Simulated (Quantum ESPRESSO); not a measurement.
# CuNi3N: parallel and opposed starts

Wanted: the moments of CuNi3N and the energy of each order that was tried.

Calculated with Quantum ESPRESSO 7.5; PBE; plane waves with SSSP 1.3 efficiency PBE potentials, no spin-orbit coupling.

**1. The starting structure**

Symmetry: Pm-3m, No. 221, cubic system. Conventional cell: a = 3.702 Å, b = 3.702 Å, c = 3.702 Å, α = 90.00°, β = 90.00°, γ = 90.00°. Nearest to Cu lie 12 Ni at 2.62 Å. Nearest to Ni lie 2 N at 1.85 Å. Nearest to N lie 6 Ni at 1.85 Å. Farther neighbours and most contacts between anions are not listed.

The cell comes from Materials Project 2023-11-01, a database of computed structures, and need not be the stable phase.

The settings of this session are cheaper than careful work needs (see the inputs), so it shows what such settings give, not the properties of the crystal.

**2. Run 1, typed as ferro +++**

The signs are those of the starting moments on the seeded atoms, the atoms that are given a moment.

ASE passes magmoms on as starting_magnetization. pw.x reads values of 1 or more as Bohr magnetons; where all are smaller, it reads them as fractions of the valence charge.

Contents of pw.py:

```python
from ase import Atoms
from ase.calculators.espresso import Espresso, EspressoProfile

atoms = Atoms(['Cu', 'Ni', 'Ni', 'Ni', 'N'],
    cell=[[3.70212746, 0.0, 0.0],
         [0.0, 3.70212746, 0.0],
         [0.0, 0.0, 3.70212746]],
    scaled_positions=[[0.0, 0.0, 0.0],
         [0.0, 0.5, 0.5],
         [0.5, 0.5, 0.0],
         [0.5, 0.0, 0.5],
         [0.5, 0.5, 0.5]],
    pbc=True,
    magmoms=[0.0, 1.0, 1.0, 1.0, 0.0])
input_data = {
    'control': {'calculation': 'scf', 'prefix': 'pwscf', 'outdir': './tmp', 'disk_io': 'nowf'},
    'system': {'ecutwfc': 60.0, 'ecutrho': 480.0, 'nbnd': 47, 'occupations': 'smearing', 'smearing': 'fd', 'degauss': 0.00999582, 'nspin': 2},
    'electrons': {'conv_thr': 5e-06, 'electron_maxstep': 150, 'mixing_beta': 0.3},
}
atoms.calc = Espresso(
    profile=EspressoProfile(command='mpirun -n 2 pw.x -nk 2', pseudo_dir='pseudo'),
    pseudopotentials={'Ni': 'ni_pbe_v1.4.uspp.F.UPF', 'Cu': 'Cu.paw.z_11.ld1.psl.v1.0.0-low.upf', 'N': 'N.pbe-n-radius_5.UPF'},
    input_data=input_data,
    kpts=(8, 8, 8),
    koffset=(0, 0, 0))
energy = atoms.get_potential_energy(force_consistent=True)
print(f'free energy: {energy:.6f} eV')
print('site moments (muB):', atoms.get_magnetic_moments().round(3))
```

Contents of espresso.pwi:

```
&CONTROL
   calculation      = 'scf'
   outdir           = './tmp'
   prefix           = 'pwscf'
   disk_io          = 'nowf'
   pseudo_dir       = 'pseudo'
/
&SYSTEM
   nbnd             = 47
   ecutwfc          = 60.0
   ecutrho          = 480.0
   occupations      = 'smearing'
   degauss          = 0.00999582
   smearing         = 'fd'
   nspin            = 2
   starting_magnetization(1) = 0.0
   starting_magnetization(2) = 1.0
   starting_magnetization(3) = 0.0
   ntyp             = 3
   nat              = 5
   ibrav            = 0
/
&ELECTRONS
   electron_maxstep = 150
   conv_thr         = 5e-06
   mixing_beta      = 0.3
/
&IONS
/
&CELL
/
&FCP
/
&RISM
/
ATOMIC_SPECIES
Cu  63.546 Cu.paw.z_11.ld1.psl.v1.0.0-low.upf
Ni  58.6934 ni_pbe_v1.4.uspp.F.UPF
N  14.007 N.pbe-n-radius_5.UPF

K_POINTS automatic
8 8 8  0 0 0

CELL_PARAMETERS angstrom
3.70212746000000 0.00000000000000 0.00000000000000
0.00000000000000 3.70212746000000 0.00000000000000
0.00000000000000 0.00000000000000 3.70212746000000

ATOMIC_POSITIONS angstrom
Cu  0.0000000000 0.0000000000 0.0000000000  
Ni  0.0000000000 1.8510637300 1.8510637300  
Ni  1.8510637300 1.8510637300 0.0000000000  
Ni  1.8510637300 0.0000000000 1.8510637300  
N  1.8510637300 1.8510637300 1.8510637300
```

Launch:

```bash
OMP_NUM_THREADS=1 python3 pw.py > pw.log
```

The program printed:

```text
free energy: -17185.843002 eV
site moments (muB): [-0.     0.005  0.005  0.005  0.002]

--- espresso.pwo ---
Program PWSCF v.7.5 starts

Warning: card &CELL ignored
Warning: card &FCP ignored
Warning: card &RISM ignored

     file Cu.paw.z_11.ld1.psl.v1.0.0-low.upf: wavefunction(s)  4S 3D renormalized
     Message from routine setup:
     using ibrav=0 with symmetry is DISCOURAGED, use correct ibrav instead

     K-points division:     npool     =       2
     Subspace diagonalization in iterative solution of the eigenvalue problem:

     G-vector sticks info
     --------------------
     sticks:   dense  smooth     PW     G-vecs:    dense   smooth      PW
     Sum        1877     941    293                61037    21559    3695

     Using Slab Decomposition

     bravais-lattice index     =            0
     lattice parameter (alat)  =       6.9960  a.u.
     unit-cell volume          =     342.4134 (a.u.)^3
     number of atoms/cell      =            5
     number of atomic types    =            3
     number of electrons       =        70.00
     number of Kohn-Sham states=           47
     kinetic-energy cutoff     =      60.0000  Ry
     charge density cutoff     =     480.0000  Ry
     scf convergence threshold =      5.0E-06
     mixing beta               =       0.3000
     number of iterations used =            8  plain     mixing
     Exchange-correlation= PBE
                           (   1   4   3   4   0   0   0)

     celldm(1)=   6.996007  celldm(2)=   0.000000  celldm(3)=   0.000000
     celldm(4)=   0.000000  celldm(5)=   0.000000  celldm(6)=   0.000000

     crystal axes: (cart. coord. in units of alat)
               a(1) = (   1.000000   0.000000   0.000000 )
               a(2) = (   0.000000   1.000000   0.000000 )
               a(3) = (   0.000000   0.000000   1.000000 )

     reciprocal axes: (cart. coord. in units 2 pi/alat)
               b(1) = (  1.000000  0.000000  0.000000 )
               b(2) = (  0.000000  1.000000  0.000000 )
               b(3) = (  0.000000  0.000000  1.000000 )

     PseudoPot. # 1 for Cu read from file:
     Cu.paw.z_11.ld1.psl.v1.0.0-low.upf
     Pseudo is Projector augmented-wave + core cor, Zval = 11.0
     Generated using &quot;atomic&quot; code by A. Dal Corso  v.6.3MaX
     Shape of augmentation charge: PSQ
     Using radial grid of 1199 points,  6 beta functions with:
                l(1) =   0
                l(2) =   0
                l(3) =   1
                l(4) =   1
                l(5) =   2
                l(6) =   2
     Q(r) pseudized with 0 coefficients

     PseudoPot. # 2 for Ni read from file:
     ni_pbe_v1.4.uspp.F.UPF
     Pseudo is Ultrasoft + core correction, Zval = 18.0
     Generated by new atomic code, or converted to UPF format
     Using radial grid of  865 points,  6 beta functions with:
                l(1) =   0
                l(2) =   0
                l(3) =   1
                l(4) =   1
                l(5) =   2
                l(6) =   2
     Q(r) pseudized with 10 coefficients,  rinner =    0.980   0.980   0.980
                                                       0.980   0.980

     PseudoPot. # 3 for N  read from file:
     N.pbe-n-radius_5.UPF
     Pseudo is Ultrasoft + core correction, Zval =  5.0
     Generated using "atomic" code by A. Dal Corso  v.5.1
     Using radial grid of 1085 points,  4 beta functions with:
                l(1) =   0
                l(2) =   0
                l(3) =   1
                l(4) =   1
     Q(r) pseudized with 0 coefficients

     atomic species   valence    mass     pseudopotential
     Cu               11.00    63.54600     Cu( 1.00)
     Ni               18.00    58.69340     Ni( 1.00)
     N                 5.00    14.00700     N ( 1.00)

     Starting magnetic structure
     atomic species   magnetization
     Cu              0.000
     Ni              0.056
     N               0.000

     48 Sym. Ops., with inversion, found

   Cartesian axes

     site n.     atom                  positions (alat units)
         1        Cu     tau(   1) = (   0.0000000   0.0000000   0.0000000  )
         2        Ni     tau(   2) = (   0.0000000   0.5000000   0.5000000  )
         3        Ni     tau(   3) = (   0.5000000   0.5000000   0.0000000  )
         4        Ni     tau(   4) = (   0.5000000   0.0000000   0.5000000  )
         5        N      tau(   5) = (   0.5000000   0.5000000   0.5000000  )

     number of k points=    35  Fermi-Dirac smearing, width (Ry)=  0.0100
                       cart. coord. in units 2pi/alat
        k(    1) = (   0.0000000   0.0000000   0.0000000), wk =   0.0019531
        k(    2) = (   0.0000000   0.0000000   0.1250000), wk =   0.0117188
        k(    3) = (   0.0000000   0.0000000   0.2500000), wk =   0.0117188
        k(    4) = (   0.0000000   0.0000000   0.3750000), wk =   0.0117188
        k(    5) = (   0.0000000   0.0000000  -0.5000000), wk =   0.0058594
        [... 30 further k-points ...]

     Dense  grid:    61037 G-vectors     FFT dimensions: (  50,  50,  50)

     Smooth grid:    21559 G-vectors     FFT dimensions: (  36,  36,  36)

     Check: negative core charge=   -0.000007
     Generating pointlists ...
     new r_m :   0.2917 (alat units)  2.0406 (a.u.) for type    1
     new r_m :   0.2063 (alat units)  1.4429 (a.u.) for type    2
     new r_m :   0.2063 (alat units)  1.4429 (a.u.) for type    3

     Initial potential from superposition of free atoms

     starting charge      63.9998, renormalised to      70.0000
     Starting wfcs are   52 randomized atomic wfcs
     Checking if some PAW data can be deallocated...

     Self-consistent Calculation

     iteration #  1     ecut=    60.00 Ry     beta= 0.30
     Davidson diagonalization with overlap
     ethr =  1.00E-02,  avg # of iterations =  4.0

     total energy              =   -1238.86363557 Ry
     estimated scf accuracy    <      90.94923702 Ry

     total magnetization       =     1.68 Bohr mag/cell
     absolute magnetization    =     1.71 Bohr mag/cell

     iteration #  2     ecut=    60.00 Ry     beta= 0.30
     Davidson diagonalization with overlap
     ethr =  1.00E-02,  avg # of iterations =  3.0

     total energy              =   -1249.53959134 Ry
     estimated scf accuracy    <      79.25564361 Ry

     total magnetization       =     0.16 Bohr mag/cell
     absolute magnetization    =     0.19 Bohr mag/cell

     iteration #  3     ecut=    60.00 Ry     beta= 0.30
     Davidson diagonalization with overlap
     ethr =  1.00E-02,  avg # of iterations =  2.3

     total energy              =   -1263.13830814 Ry
     estimated scf accuracy    <       8.35703309 Ry

     total magnetization       =     0.68 Bohr mag/cell
     absolute magnetization    =     0.84 Bohr mag/cell

     [... further iterations left out ...]

     iteration # 12     ecut=    60.00 Ry     beta= 0.30
     Davidson diagonalization with overlap
     ethr =  1.47E-06,  avg # of iterations =  2.2

     total energy              =   -1263.13580020 Ry
     estimated scf accuracy    <       0.00452696 Ry

     total magnetization       =     0.14 Bohr mag/cell
     absolute magnetization    =     0.16 Bohr mag/cell

     iteration # 13     ecut=    60.00 Ry     beta= 0.30
     Davidson diagonalization with overlap
     ethr =  1.47E-06,  avg # of iterations =  2.0

     total energy              =   -1263.13625383 Ry
     estimated scf accuracy    <       0.00015439 Ry

     total magnetization       =     0.02 Bohr mag/cell
     absolute magnetization    =     0.03 Bohr mag/cell

     iteration # 14     ecut=    60.00 Ry     beta= 0.30
     Davidson diagonalization with overlap
     ethr =  2.21E-07,  avg # of iterations =  1.3

     total energy              =   -1263.13626849 Ry
     estimated scf accuracy    <       0.00000536 Ry

     total magnetization       =     0.04 Bohr mag/cell
     absolute magnetization    =     0.04 Bohr mag/cell

     iteration # 15     ecut=    60.00 Ry     beta= 0.30
     Davidson diagonalization with overlap
     ethr =  7.65E-09,  avg # of iterations =  2.5

     Magnetic moment per site  (integrated on atomic sphere of radius R)
     atom   1 (R=0.292)  charge=  9.9089  magn= -0.0003
     atom   2 (R=0.206)  charge= 15.1527  magn=  0.0046
     atom   3 (R=0.206)  charge= 15.1527  magn=  0.0046
     atom   4 (R=0.206)  charge= 15.1527  magn=  0.0046
     atom   5 (R=0.206)  charge=  4.0430  magn=  0.0020

     End of self-consistent calculation

     [... lines left out ...]
     the Fermi energy is    15.9216 ev

!    total energy              =   -1263.13627319 Ry
     estimated scf accuracy    <       0.00000212 Ry
     smearing contrib. (-TS)   =      -0.02005092 Ry
     internal energy E=F+TS    =   -1263.11622227 Ry

     The total energy is F=E-TS. E is the sum of the following terms:
     one-electron contribution =    -670.92656901 Ry
     hartree contribution      =     388.83728679 Ry
     xc contribution           =    -156.97966157 Ry
     ewald contribution        =    -734.21487950 Ry
     one-center paw contrib.   =     -89.83239898 Ry

     total magnetization       =     0.02 Bohr mag/cell
     absolute magnetization    =     0.02 Bohr mag/cell

     convergence has been achieved in  15 iterations

=------------------------------------------------------------------------------=
   JOB DONE.
=------------------------------------------------------------------------------=
```

It took 1.9 min on 2 MPI ranks of Arm Neoverse V2, shared host; peak memory 0.6 GiB; 3.8 min of CPU time.

Spin moment in the atom's sphere by atom:

```csv
atom,spin moment in the atom's sphere (μB)
Cu1,-0.0003
Ni2,0.0046
Ni3,0.0046
Ni4,0.0046
N5,0.0020
```

This step gave:

* smearing term TS: 0.2728 eV
* magnetization: 0.016 μB
* absolute magnetization: 0.017 μB
* final state: non-magnetic

[end of part 1 of 2]

[Logs and program files are shortened in this print: banners, set-up blocks, solver, clock and traceback lines can be left out without a mark of their own.]

[Logs are printed without paths, hosts, clocks, repeated set-up lines and the standing remarks that a program may print on its own settings, such as how far it seeks lower states.]

[Hosts, paths, dates, database ids (printed as entryN), source tags and the programs' standing remarks are cut or masked in the printed files.]

[Where a cell is said to come from a database of computed structures, the database is the Materials Project.]
